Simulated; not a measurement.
# Y_Mg (+1) in a 72-atom cell of MgF2 (P4_2/mnm)

One charge state (+1) of a substitutional impurity in MgF2 (P4_2/mnm), run in a cell of 72 host atoms with 1 Mg taken out and 1 Y put in.

Program: an electronic-structure code. Level of theory: plane-wave PAW DFT, PBEsol; relaxation and single points of a defect supercell at fixed charge in a uniform background. Results are calculated unless marked as measured.

### 1. The starting structure

The cell holds 72 atoms: 23 Mg, 48 F and 1 Y. Its edges and angles: a = 9.279 Å, b = 9.279 Å, c = 9.191 Å, α = 90.0°, β = 90.0°, γ = 90.0°. It derives from MgF2 (space group P4_2/mnm). Nearest the centre at fractional (0.500, 0.500, 0.667): Y68 at 0.00 Å, F15 at 1.99 Å, F71 at 1.99 Å, F28 at 2.00 Å, F54 at 2.00 Å, F34 at 2.00 Å, F48 at 2.00 Å, Mg62 at 3.06 Å. The cell carries charge +1.

Coordinates:

```xyz
72
Lattice="9.2787 0.0000 0.0000 0.0000 9.2787 0.0000 0.0000 0.0000 9.1909" Properties=species:S:1:pos:R:3 pbc="T T T"
Mg    2.3197    2.3197    1.5318
Mg    0.0000    0.0000    0.0000
F     3.2315    3.2315    0.0000
F     3.7276    0.9118    1.5318
F     1.4079    1.4079    0.0000
F     0.9118    3.7276    1.5318
Mg    2.3197    2.3197    4.5955
Mg    0.0000    0.0000    3.0636
F     3.2315    3.2315    3.0636
F     3.7276    0.9118    4.5955
F     1.4079    1.4079    3.0636
F     0.9118    3.7276    4.5955
Mg    2.3197    2.3197    7.6591
Mg    0.0000    0.0000    6.1273
F     3.2315    3.2315    6.1273
F     3.7276    0.9118    7.6591
F     1.4079    1.4079    6.1273
F     0.9118    3.7276    7.6591
Mg    2.3197    6.9591    1.5318
Mg    0.0000    4.6394    0.0000
F     3.2315    7.8709    0.0000
F     3.7276    5.5512    1.5318
F     1.4079    6.0472    0.0000
F     0.9118    8.3669    1.5318
Mg    2.3197    6.9591    4.5955
Mg    0.0000    4.6394    3.0636
F     3.2315    7.8709    3.0636
F     3.7276    5.5512    4.5955
F     1.4079    6.0472    3.0636
F     0.9118    8.3669    4.5955
Mg    2.3197    6.9591    7.6591
Mg    0.0000    4.6394    6.1273
F     3.2315    7.8709    6.1273
F     3.7276    5.5512    7.6591
F     1.4079    6.0472    6.1273
F     0.9118    8.3669    7.6591
Mg    6.9591    2.3197    1.5318
Mg    4.6394    0.0000    0.0000
F     7.8709    3.2315    0.0000
F     8.3669    0.9118    1.5318
F     6.0472    1.4079    0.0000
F     5.5512    3.7276    1.5318
Mg    6.9591    2.3197    4.5955
Mg    4.6394    0.0000    3.0636
F     7.8709    3.2315    3.0636
F     8.3669    0.9118    4.5955
F     6.0472    1.4079    3.0636
F     5.5512    3.7276    4.5955
Mg    6.9591    2.3197    7.6591
Mg    4.6394    0.0000    6.1273
F     7.8709    3.2315    6.1273
F     8.3669    0.9118    7.6591
F     6.0472    1.4079    6.1273
F     5.5512    3.7276    7.6591
Mg    6.9591    6.9591    1.5318
Mg    4.6394    4.6394    0.0000
F     7.8709    7.8709    0.0000
F     8.3669    5.5512    1.5318
F     6.0472    6.0472    0.0000
F     5.5512    8.3669    1.5318
Mg    6.9591    6.9591    4.5955
Mg    4.6394    4.6394    3.0636
F     7.8709    7.8709    3.0636
F     8.3669    5.5512    4.5955
F     6.0472    6.0472    3.0636
F     5.5512    8.3669    4.5955
Mg    6.9591    6.9591    7.6591
Y     4.6394    4.6394    6.1273
F     7.8709    7.8709    6.1273
F     8.3669    5.5512    7.6591
F     6.0472    6.0472    6.1273
F     5.5512    8.3669    7.6591
```

The host's dielectric constants go in as inputs: (2.03, 2.03, 2.06) for the electrons alone, (5.73, 5.73, 4.84) with the ions, from a response run on this crystal (DFPT, PBEsol) at that run's own cell.

The cell's shortest repeat is 9.2 Å.

### 2. Relaxation, PBEsol

Random displacements of about 0.05 Å break the site symmetry at the start, so that the relaxation can reach a distorted minimum if there is one. Forces are taken at one point at (¼, ¼, ¼). The cell holds 1 electron fewer than the neutral one, with a uniform background that keeps it neutral on the whole.

The input, qp1.relax/input.yaml:

```yaml
crystal:
  lattice:
    - [4.63936861, 0.0, 0.0]
    - [0.0, 4.63936861, 0.0]
    - [0.0, 0.0, 3.06364118]
  atoms:
    - { symbol: Mg, position: [0.5, 0.5, 0.5] }
    - { symbol: Mg, position: [0.0, 0.0, 0.0] }
    - { symbol: F, position: [0.69653738, 0.69653738, 0.0] }
    - { symbol: F, position: [0.80346262, 0.19653738, 0.5] }
    - { symbol: F, position: [0.30346262, 0.30346262, 0.0] }
    - { symbol: F, position: [0.19653738, 0.80346262, 0.5] }
  supercell: [2, 2, 3]
  defects: [{ substitution: { at: 67, symbol: "Y" } }]
total_charge: 1
basis:
  ecutwfc: 420
  xc_grid: 2
hamiltonian:
  xc: pbesol
  pseudopotentials: { kind: paw, paw: { folder: soft_1 }, xc_functional: pbe }
kpoints:
  mp_grid: { grid: [1, 1, 1], shift: [0.25, 0.25, 0.25] }
scf:
  occupations: { method: fixed }
  max_iter: 60
output:
  forces: true
  charged_corrections: { epsilon: [2.03, 2.03, 2.06], static_epsilon: [5.73, 5.73, 4.84] }
relax:
  f_tol: 0.02
  max_steps: 80
  random_displacement: { amplitude: 0.05, seed: 4714 }
checkpoint:
  write: "../qp1.relax.run"
  compress: false
  write_wavefunctions: true
  write_every: 100000
```

On the command line:

```bash
dft run input.yaml --threads 4 --pin off --max-ram 7536MiB --backend cpu --events-out ev --progress --plain --runs-dir out
```

Numbers of over 12 decimals in the logs are rounded to 6 here.

Output:

```text
[... repeated set-up lines and file paths are left out, and long positions are rounded to six places ...]
Engine: dft, aarch64-unknown-linux-gnu
Pseudopotentials: kind: paw
Pseudopotential: Mg, paw, valence charge 10, recommended cutoff 420 eV (normal), soft_1/Mg.paw
Pseudopotential: F, paw, valence charge 7, recommended cutoff 420 eV (normal), soft_1/F.paw
Pseudopotential: Y, paw, valence charge 11, recommended cutoff 420 eV (normal), soft_1/Y.paw
Functional definition: PBEsol
  exchange = pbesol_x
  correlation = pbesol_c
Crystal: 72 atoms, lattice volume = 791.292 Å³
Basis set: ecut = 420 eV, 15483 PW (Γ), exchange–correlation on 128×128×128 points (8 copies of the dense FFT grid, shifted against one another)
Bands: 360, of which v1, the nominal top of the filled ones, is band 288 counted from 1 (287 counted from 0)
Symmetry: 1 space group operations
k-points: 1
Non-local potential: Mg, projectors of the file, l = 0: 3, l = 1: 2, l = 2: 1
Non-local potential: F, projectors of the file, l = 0: 2, l = 1: 2, l = 2: 1
Non-local potential: Y, projectors of the file, l = 0: 3, l = 1: 2, l = 2: 2, l = 3: 1
PAW form: soft (Blöchl's): semilocal exchange-correlation on the pseudo side does not see the compensation charge
PAW frozen core: Mg, regenerated for the run's functional, and the local potential with it (the file was generated under x = pbe(κ = 0.804, μ = 0.219515), c = pbe(β = 0.066725))
PAW frozen core: F, regenerated for the run's functional, and the local potential with it (the file was generated under x = pbe(κ = 0.804, μ = 0.219515), c = pbe(β = 0.066725))
PAW frozen core: Y, regenerated for the run's functional, and the local potential with it (the file was generated under x = pbe(κ = 0.804, μ = 0.219515), c = pbe(β = 0.066725))
PAW one-centre angular grid: Mg, 110 points (default); XC on 64 Gauss nodes
PAW one-centre angular grid: F, 110 points (default); XC on 64 Gauss nodes
PAW one-centre angular grid: Y, 590 points (default); XC on 64 Gauss nodes
Initial density: superposition of atomic densities (chi_scale 0.1, normalization cell, long waves kept (reshape's long-wave potential 0.19 eV rms))
Initial wavefunctions: pseudopotential atomic-orbital guess
Functional: x = pbesol(κ = 0.804, μ = 0.123457), c = pbesol(β = 0.046)
SCF iter   1: F=—  HF=-86345.790422 eV  |F-HF|=—  |Δ(HF+E_count)|=         —  Δρ=1.16e-1  dr2=7.52e1  ethr=3.10e-3  ⟨swp⟩=5.0  Hψ=1061  notcnv=0  defer=69
preconditioner: auto → Resta (q_TF=auto, 2.588 Å⁻¹)  ε∞=3.0  [insulator: Δε(μ)=4.557 eV  Ē_g=18.288 eV  n_scr=250 (ndim 8)  ℏωp=26.1 eV  f_vac=0.003  ε∞_Penn≈3.0]
SCF iter   2: F=—  HF=-86323.112970 eV  |F-HF|=—  |Δ(HF+E_count)|=    2.27e1  Δρ=4.90e-2  dr2=1.67e1  ethr=3.10e-3  ⟨swp⟩=3.0  Hψ=660  notcnv=0  defer=68
SCF iter   3: F=—  HF=-86319.671046 eV  |F-HF|=—  |Δ(HF+E_count)|=    3.44e0  Δρ=1.89e-2  dr2=2.95e0  ethr=2.91e-3  ⟨swp⟩=2.0  Hψ=567  notcnv=0  defer=65
SCF iter   4: F=—  HF=-86318.971185 eV  |F-HF|=—  |Δ(HF+E_count)|=   7.00e-1  Δρ=4.27e-3  dr2=1.79e-1  ethr=5.12e-4  ⟨swp⟩=3.0  Hψ=530  notcnv=0  defer=68
SCF iter   5: F=—  HF=-86318.979600 eV  |F-HF|=—  |Δ(HF+E_count)|=   8.41e-3  Δρ=1.50e-3  dr2=1.26e-2  ethr=3.11e-5  ⟨swp⟩=2.0  Hψ=566  notcnv=0  defer=70
SCF iter   6: F=—  HF=-86318.990730 eV  |F-HF|=—  |Δ(HF+E_count)|=   1.11e-2  Δρ=1.08e-3  dr2=4.96e-3  ethr=2.19e-6  ⟨swp⟩=2.0  Hψ=566  notcnv=0  defer=70
SCF iter   7: F=—  HF=-86318.991698 eV  |F-HF|=—  |Δ(HF+E_count)|=   9.68e-4  Δρ=1.58e-4  dr2=1.29e-4  ethr=8.61e-7  ⟨swp⟩=2.0  Hψ=557  notcnv=0  defer=70
SCF iter   8: F=—  HF=-86318.991882 eV  |F-HF|=—  |Δ(HF+E_count)|=   1.84e-4  Δρ=5.16e-5  dr2=1.32e-5  ethr=2.23e-8  ⟨swp⟩=2.0  Hψ=564  notcnv=0  defer=70
SCF iter   9: F=-86318.991891 eV  HF=-86318.991891 eV  |F-HF|=5.35e-7  |Δ(HF+E_count)|=   8.57e-6  Δρ=1.48e-5  dr2=1.25e-6  ethr=1.74e-9  ⟨swp⟩=4.0  Hψ=995  notcnv=0
SCF 1 converged in 9 iterations: F = -86318.991891 eV  dr2 = 1.25e-6
  greatest PAW one-centre occupation: 1.000 electrons in one spin orbital (limit 2), on the Mg atom at site 25 (counted from 0), in its partial waves of l = 0
relax step   1: F+E_penalty+E_count = -86318.99189125 eV  Δ(F+E_penalty+E_count) = +0.000e0 eV  max|allowed force component| = 2.932e0 eV/Å  Δτ_max = 0.0000 Å  (9 SCF iters, dr2 threshold 1.00e-5 eV, accepted)
[... the SCF cycles and remarks between the steps are left out from here to the last step ...]
relax step   2: F+E_penalty+E_count = -86321.09588323 eV  Δ(F+E_penalty+E_count) = -2.104e0 eV  max|allowed force component| = 1.184e0 eV/Å  Δτ_max = 0.1320 Å  (6 SCF iters, dr2 threshold 1.00e-4 eV, accepted)
relax step   3: F+E_penalty+E_count = -86320.73856315 eV  Δ(F+E_penalty+E_count) = +3.573e-1 eV  max|allowed force component| = 4.487e0 eV/Å  Δτ_max = 0.1875 Å  (7 SCF iters, dr2 threshold 8.77e-5 eV, rejected (line search))
relax step   4: F+E_penalty+E_count = -86321.69521657 eV  Δ(F+E_penalty+E_count) = -5.993e-1 eV  max|allowed force component| = 1.254e-1 eV/Å  Δτ_max = 0.0843 Å  (8 SCF iters, accepted)
relax step   5: F+E_penalty+E_count = -86321.69697521 eV  Δ(F+E_penalty+E_count) = -1.759e-3 eV  max|allowed force component| = 7.772e-3 eV/Å  Δτ_max = 0.0078 Å  (5 SCF iters, dr2 threshold 9.83e-7 eV, accepted)
iter 1 solved again at ethr=4.51e-11 eV; its pass at ethr=3.10e-3 eV (dr2=2.60e-7 eV) is discarded
SCF iter   1: F=—  HF=-86321.696745 eV  |F-HF|=—  |Δ(HF+E_count)|=         —  Δρ=7.97e-6  dr2=2.61e-7  ethr=4.51e-11  ⟨swp⟩=1.0  Hψ=874  notcnv=0  defer=68
SCF iter   2: F=—  HF=-86321.696975 eV  |F-HF|=—  |Δ(HF+E_count)|=   2.31e-4  Δρ=3.37e-6  dr2=5.81e-8  ethr=1.74e-11  ⟨swp⟩=3.0  Hψ=1223  notcnv=0
SCF iter   3: F=-86321.696975 eV  HF=-86321.696975 eV  |F-HF|=7.47e-9  |Δ(HF+E_count)|=   2.59e-8  Δρ=1.65e-6  dr2=1.57e-8  ethr=1.01e-11  ⟨swp⟩=2.0  Hψ=1197  notcnv=0
SCF 6 converged in 3 iterations: F = -86321.696975 eV  dr2 = 1.57e-8
relax step   6: F+E_penalty+E_count = -86321.69697529 eV  Δ(F+E_penalty+E_count) = -7.814e-8 eV  max|allowed force component| = 7.872e-3 eV/Å  Δτ_max = 0.0000 Å  (3 SCF iters, accepted)
NSCF: frozen V_eff on 1 k-points
the band table was solved once a step of the walk had ended and its energy, with any forces and stress, was formed, with the checks that follow a solve (1507 applications of the Hamiltonian). They found nothing against the state; [...]
SCF converged after 3 iterations
Free energy (F): -86321.696975 eV
Harris-Foulkes:  -86321.696975 eV  (|F-HF|=7.47e-9)
Internal energy: -86321.696975 eV  (E = F + TS)
E sigma→0 (E₀):  -86321.696975 eV
Fermi energy:    2.445681 eV
--- Per-component energies (eV) ---
  E_band       = -9555.550778
  E_kinetic    = 11492.008100
  E_local      = -65170.181224  (includes V_loc(G=0)·N_el)
  E_nonlocal   = 8718.397783
  E_hartree    = 22819.911923
  E_xc         = -4454.364958
  E_vxc        = -5729.327437  (∫ρ·V_xc dr)
  E_paw        = -18947.050220  (= ΣΔE_a)
  E_vpaw       = -4506.303672  (= ΣTr[D̂ρ^β])
  E_aug_tail   = 0.029641  (compensation charges beyond the density's cutoff)
  E_ewald      = -40783.987874
  E_core_change = 3.539854  (= ΣΔE_core)
  E_smearing   = -0.000000  (= −TS)
  E_closure    = 0.000000  (closes the sum)
  E_deformation_potential = 13.197394  (in the stress; not in F)
  Σ components = -86321.696975   (vs F -86321.696975, Δ=0.00e0)
--- Forces (eV/Å), atoms counted from 1 ---
  atom   1  Mg    -0.00158257    -0.00152157     0.00012857
  atom   2  Mg    -0.00008346     0.00010098     0.00045158
  [... 12 atoms left out ...]
  atom  15  F      0.00005267     0.00110331    -0.00016588
  [... 12 atoms left out ...]
  atom  28  F      0.00156406    -0.00197003    -0.00019166
  [... 5 atoms left out ...]
  atom  34  F      0.00170851    -0.00196619     0.00095730
  atom  35  F     -0.00086032     0.00012601    -0.00021843
  [... 12 atoms left out ...]
  atom  48  F     -0.00211621     0.00262694     0.00002976
  [... 5 atoms left out ...]
  atom  54  F     -0.00233857     0.00254312     0.00023028
  [... 1 atom left out ...]
  atom  56  Mg    -0.00065338     0.00037383     0.00764322
  [... 5 atoms left out ...]
  atom  62  Mg    -0.00039178     0.00008784    -0.00787166
  [... 5 atoms left out ...]
  atom  68  Y      0.00290711    -0.00236720    -0.00032042
  [... 2 atoms left out ...]
  atom  71  F     -0.00123088     0.00023096     0.00007654
  [... 1 atom left out ...]
  max |Σ_I F_I| component: 8.54e-5 eV/Å
--- Charged-cell corrections in eV (Makov–Payne, q = +1.000 e, ε = [5.730, 5.730, 4.840]) ---
  F (periodic)     = -86321.696975  (uncorrected; the corrections below are reported, never added to it)
  E_corr1          = +0.406973  (monopole, q²α_M/2ε̄L, of the cell on which ε is isotropic)
  F Makov-Payne    = -86321.290003  (F + E_corr1; no measured alignment; for a localised charge, not one spread in a band: unchecked)
  no potential alignment in this run, which stands beside a crystal: run the host's input off dft write-host-input, and read the two finished runs by dft place-levels (neither reads a slab, a wire or a sheet, whose cell leaves a vacuum)
--- Band table (eV) ---
  k-point 0: bands = ["-68.0727", "-68.0702", "-67.9288", "-67.9279", [... 352 left out ...] "18.0291", "18.0613", "18.0699", "18.0992"]
--- Relaxed structure (6 steps of the walk, 5 accepted, 0 SCFs on fresh bases) ---
  F+E_penalty+E_count = -86321.69697529 eV   max|allowed force component| = 7.872e-3 eV/Å
  atoms:
    - { symbol: Mg, position: [0.251021, 0.251126, 0.166425] }
    - { symbol: Mg, position: [-5.634412037961222e-5, 0.000153, 0.002092] }
    [... 12 atoms left out ...]
    - { symbol: F, position: [0.338041, 0.338112, 0.666433] }
    [... 12 atoms left out ...]
    - { symbol: F, position: [0.397624, 0.602546, 0.483694] }
    [... 5 atoms left out ...]
    - { symbol: F, position: [0.397625, 0.602542, 0.849147] }
    - { symbol: F, position: [0.159700, 0.646963, 0.666427] }
    [... 12 atoms left out ...]
    - { symbol: F, position: [0.601999, 0.398000, 0.484387] }
    [... 5 atoms left out ...]
    - { symbol: F, position: [0.602016, 0.398007, 0.848448] }
    [... 1 atom left out ...]
    - { symbol: Mg, position: [0.500054, 0.500049, 0.009831] }
    [... 5 atoms left out ...]
    - { symbol: Mg, position: [0.500035, 0.500058, 0.323011] }
    [... 5 atoms left out ...]
    - { symbol: Y, position: [0.499383, 0.500686, 0.666422] }
    [... 2 atoms left out ...]
    - { symbol: F, position: [0.662030, 0.661961, 0.666426] }
    [... 1 atom left out ...]
```

The job ended after 76 s (4 threads of Arm Neoverse V2, shared host; peak memory 1.8 GiB; 4.8 min of CPU time).

The steps of the relaxation:

```
step  energy less that of the first step (eV)  largest force component (eV/Å)
   1                                   0.0000                          2.9315
   2                                  -2.1040                          1.1843
   3                                  -1.7467                          4.4874
   4                                  -2.7033                          0.1254
   5                                  -2.7051                          0.0078
   6                                  -2.7051                          0.0079
```

Relaxation step 3 was tried and not accepted.

The atoms that moved most (Å, from the sites as typed, ahead of the random displacement, the mean shift of all atoms taken out):

```
atom      dx      dy      dz  length
 F28  -0.038   0.038  -0.148   0.157
 F34  -0.038   0.038   0.148   0.157
 F48   0.035  -0.036  -0.141   0.150
 F54   0.035  -0.036   0.141   0.150
 F15  -0.094  -0.095   0.000   0.134
 F71   0.096   0.094   0.000   0.134
Mg13  -0.075  -0.076   0.037   0.113
Mg67   0.076   0.075   0.037   0.113
```

The largest force component ends at 0.0079 eV/Å, within the tolerance of 0.02 eV/Å. The energy fell by 2.71 eV, counted from the randomly displaced start.

Neighbours of Y68 at the end:

```
atom  distance (Å)
 F15         2.125
 F71         2.125
 F34         2.146
 F28         2.146
 F54         2.148
 F48         2.148
Mg56         3.156
Mg62         3.156
```

(Continued in part 2 of 2.)

[Logs are printed without paths, hosts, clocks, repeated set-up lines and the standing remarks that a program may print on its own settings, such as how far it seeks lower states.]

[Hosts, paths, dates, database ids (printed as entryN), source tags and the programs' standing remarks are cut or masked in the printed files.]

[A defect's name tells the site on which it was built; relaxed atoms can leave that site.]

[For some hosts the program warned that the k-mesh of the response run may be too coarse for force constants and the static dielectric constant; such warnings are not shown here.]
